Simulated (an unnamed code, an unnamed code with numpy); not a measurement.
# SiO2: deformation potentials from strained cells, part 2 of 2

Aim: how do the band edges of SiO2 move and split under small strains? The cell was relaxed beforehand at this level; its volume lies 2.4 % under that of the starting entry.

unnamed code; DFT PBEsol, scalar-relativistic, plane waves, PAW; PAW set soft_1.

So far. Step 5 (Strained cell: uniform, -0.5 %): The pressure is 4.65 GPa.

## (8) Strained cell: along z, +0.5 %

A stretch along z gives the potentials and stresses for that axis.

The cell differs from the one that the last finished run ended in (a 4.174 → 4.195 Å, c 2.678 → 2.691 Å).

The input, input.yaml:

```yaml
crystal:
  lattice:
    - [4.1945643031, 0.0, 0.0]
    - [0.0, 4.1945643031, 0.0]
    - [0.0, 0.0, 2.691444469]
  atoms:
    - { symbol: Si, position: [0.5, 0.5, 0.5] }
    - { symbol: Si, position: [0.0, 0.0, 0.0] }
    - { symbol: O, position: [0.6939370984, 0.6939370984, 0.0] }
    - { symbol: O, position: [0.1939370984, 0.8060629016, 0.5] }
    - { symbol: O, position: [0.3060629016, 0.3060629016, 0.0] }
    - { symbol: O, position: [0.8060629016, 0.1939370984, 0.5] }
kpoints:
  mp_grid: { grid: [4, 4, 6] }
hamiltonian:
  xc: pbesol
  pseudopotentials: { kind: paw, paw: { folder: soft_1 }, xc_functional: pbe }
scf:
  occupations: { method: gaussian, width: 0.01 }
  n_extra_bands: 8
output:
  forces: true
  stress: true
  eigenvalues: true
  eigenstates: { kpoints: [[0.0, 0.0, 0.0], [0.0, 0.0, 0.0]] }
  write_potential: true
  volumetric_format: npy
basis:
  ecutwfc: 600.0
relax:
  adjacent_minimum: "off"
  f_tol: 0.002
  max_steps: 30
```

Command:

```console
> dft run input.yaml --threads 4 --pin off --max-ram 16384MiB --backend cpu --events-out ev --progress --plain --runs-dir out
```

Numbers of over 12 decimals in the logs are rounded to 6 here.

Output:

```text
[...]
Crystal: 6 atoms, lattice volume = 47.354 Å³
Basis set: ecut = 600 eV, 1559 PW (Γ), exchange–correlation on 72×72×48 points (8 copies of the dense FFT grid, shifted against one another)
Bands: 24, of which v1, the nominal top of the filled ones, is band 16 counted from 1 (15 counted from 0)
Symmetry: 16 space group operations
[...]
F+E_penalty+E_count = -3492.85859275 eV   max|allowed force component| = 1.789e-3 eV/Å
  atoms:
    - { symbol: Si, position: [0.5, 0.5, 0.500000] }
    - { symbol: Si, position: [0.0, 0.0, 0.0] }
    - { symbol: O, position: [0.6939370984, 0.6939370984, 0.0] }
    - { symbol: O, position: [0.193937, 0.806063, 0.500000] }
    - { symbol: O, position: [0.3060629016, 0.3060629016, 0.0] }
    - { symbol: O, position: [0.806063, 0.193937, 0.500000] }
[key lines of the parts left out:]
SCF converged after 2 iterations
Free energy (F): -3492.858593 eV
Fermi energy:    12.832286 eV
P = ⅓ Tr σ = -1.8006 GPa (-18.006 kbar)
```

The job ended after 1.7 s (4 threads of Arm Neoverse V1, shared host; peak memory 0.36 GiB; 5.8 s of CPU time).

From the run's Fermi level; bands 1 to 16 are filled. Levels at the listed points:

```tsv
k1	k2	k3	band 14 (eV)	band 15 (eV)	band 16 (eV)	band 17 (eV)	band 18 (eV)	band 19 (eV)
0	0	0	-3.503	-3.503	-2.629	2.629	3.779	5.526
0	0	0	-3.503	-3.503	-2.629	2.629	3.779	5.526
```

## (9) Strained cell: along z, -0.5 %

The opposite sign, so that central differences cancel the even orders.

The cell differs from the one that the last finished run ended in (c 2.691 → 2.665 Å).

input.yaml, as its differences from that of step 8:

```diff
@@ -4,3 +4,3 @@
     - [0.0, 4.1945643031, 0.0]
-    - [0.0, 0.0, 2.691444469]
+    - [0.0, 0.0, 2.664663927]
   atoms:
```

Output:

```text
[...]
Crystal: 6 atoms, lattice volume = 46.883 Å³
Basis set: ecut = 600 eV, 1551 PW (Γ), exchange–correlation on 72×72×48 points (8 copies of the dense FFT grid, shifted against one another)
Bands: 24, of which v1, the nominal top of the filled ones, is band 16 counted from 1 (15 counted from 0)
Symmetry: 16 space group operations
[...]
--- Relaxed structure (3 steps of the walk, 3 accepted, 0 SCFs on fresh bases) ---
  F+E_penalty+E_count = -3492.85848986 eV   max|allowed force component| = 3.157e-5 eV/Å
  atoms:
    - { symbol: Si, position: [0.5, 0.5, 0.5] }
    - { symbol: Si, position: [0, 0, 0.0] }
    - { symbol: O, position: [0.693960, 0.693960, 0.0] }
    - { symbol: O, position: [0.193960, 0.806040, 0.5] }
    - { symbol: O, position: [0.306040, 0.306040, 0.0] }
    - { symbol: O, position: [0.806040, 0.193960, 0.5] }
[key lines of the parts left out:]
SCF converged after 3 iterations
Free energy (F): -3492.858490 eV
Fermi energy:    13.083580 eV
P = ⅓ Tr σ = 1.8391 GPa (18.391 kbar)
```

It took 2.4 s on 4 threads; peak memory 0.36 GiB.

From the run's Fermi level; bands 1 to 16 are filled. Levels at the listed points:

```tsv
k1	k2	k3	band 14 (eV)	band 15 (eV)	band 16 (eV)	band 17 (eV)	band 18 (eV)	band 19 (eV)
0	0	0	-3.626	-3.626	-2.735	2.735	3.866	5.64
0	0	0	-3.626	-3.626	-2.735	2.735	3.866	5.64
```

## (10) Deformation potentials

Levels of different cells share no zero. Differences between bands need none; single edges are taken against the potential at the nuclei.

This step: DFT PBEsol, scalar-relativistic, plane waves, PAW; PAW set soft_1 (unnamed code with numpy post-processing).

This step gave:

```
modulus for uniform scaling (Voigt)     : 299.7 GPa
conduction volume potential             : -16.11 eV, from the electrostatic potential at the nuclei
valence volume potential                : 0.159 eV, from the electrostatic potential at the nuclei
longitudinal constants                  : 420, 420, 716.1 GPa, along x, y and z of the run's Cartesian frame, ions relaxed
effective acoustic potentials           : 17.3, 1.02 eV, electrons and holes, as the scattering model takes them: the volume part, with a shear part where a uniaxial potential or b and d were obtained; below cubic symmetry the r.m.s. over the strain directions that were run, each counted once
bulk modulus                            : 285.5 GPa
volume deformation potential of the gap : -16.27 eV, dE_gap/dlnV
pressure coefficient of the gap         : 53.1 meV/GPa
```

Central differences at +-0.005; hydro per unit volume strain; mean over a degenerate set; potential at the nuclei: smooth potential under a Gaussian of 0.2 Å, mean over atoms; neither reference gives absolute potentials. Deformation, by row:

```tsv
strain	band	point	kx (Å⁻¹)	ky (Å⁻¹)	kz (Å⁻¹)	dE/d(strain), from the electrostatic potential at the nuclei (eV)	the same from the deepest semicore band (eV)	lowest branch less the mean (eV)	highest branch less the mean (eV)
hydro	conduction	Γ	0	0	0	-16.11	-	-	-
hydro	valence	Γ	0	0	0	0.159	-	-	-
xx	conduction	Γ	0	0	0	-14.2	-	-	-
xx	valence	Γ	0	0	0	-0.419	-	-	-
zz	conduction	Γ	0	0	0	-19.93	-	-	-
zz	valence	Γ	0	0	0	1.375	-	-	-
```

One per cent more volume, by uniform scaling, moves the gap of 5.36 eV by -163 meV.

## (11) Outcome

```
modulus for uniform scaling (Voigt)     : 299.7 GPa
conduction volume potential             : -16.11 eV, from the electrostatic potential at the nuclei
valence volume potential                : 0.159 eV, from the electrostatic potential at the nuclei
longitudinal constants                  : 420, 420, 716.1 GPa, along x, y and z of the run's Cartesian frame, ions relaxed
effective acoustic potentials           : 17.3, 1.02 eV, electrons and holes, as the scattering model takes them: the volume part, with a shear part where a uniaxial potential or b and d were obtained; below cubic symmetry the r.m.s. over the strain directions that were run, each counted once
bulk modulus                            : 285.5 GPa
volume deformation potential of the gap : -16.27 eV, dE_gap/dlnV
pressure coefficient of the gap         : 53.1 meV/GPa
```

In words: The gap changes by -16.27 eV per unit of uniform volume strain, and by 53 meV per GPa of hydrostatic pressure. Uniform shrinking of the cell opens the gap. Differences between bands need no reference. Shifts of a single edge depend on the reference, and the one used here is not absolute. The PAW files were made for PBE, whichever functional acts on the valence electrons. Below cubic symmetry pressure strains the axes unequally, so the pressure coefficient is built from the potentials along the axes and differs from −a/B.

[Launcher and loader lines and one remark on files are left out of these logs.]

[Logs are printed without paths, hosts, clocks, repeated set-up lines and the standing remarks that a program may print on its own settings, such as how far it seeks lower states.]

[Hosts, paths, dates, database ids (printed as entryN), source tags and the programs' standing remarks are cut or masked in the printed files.]
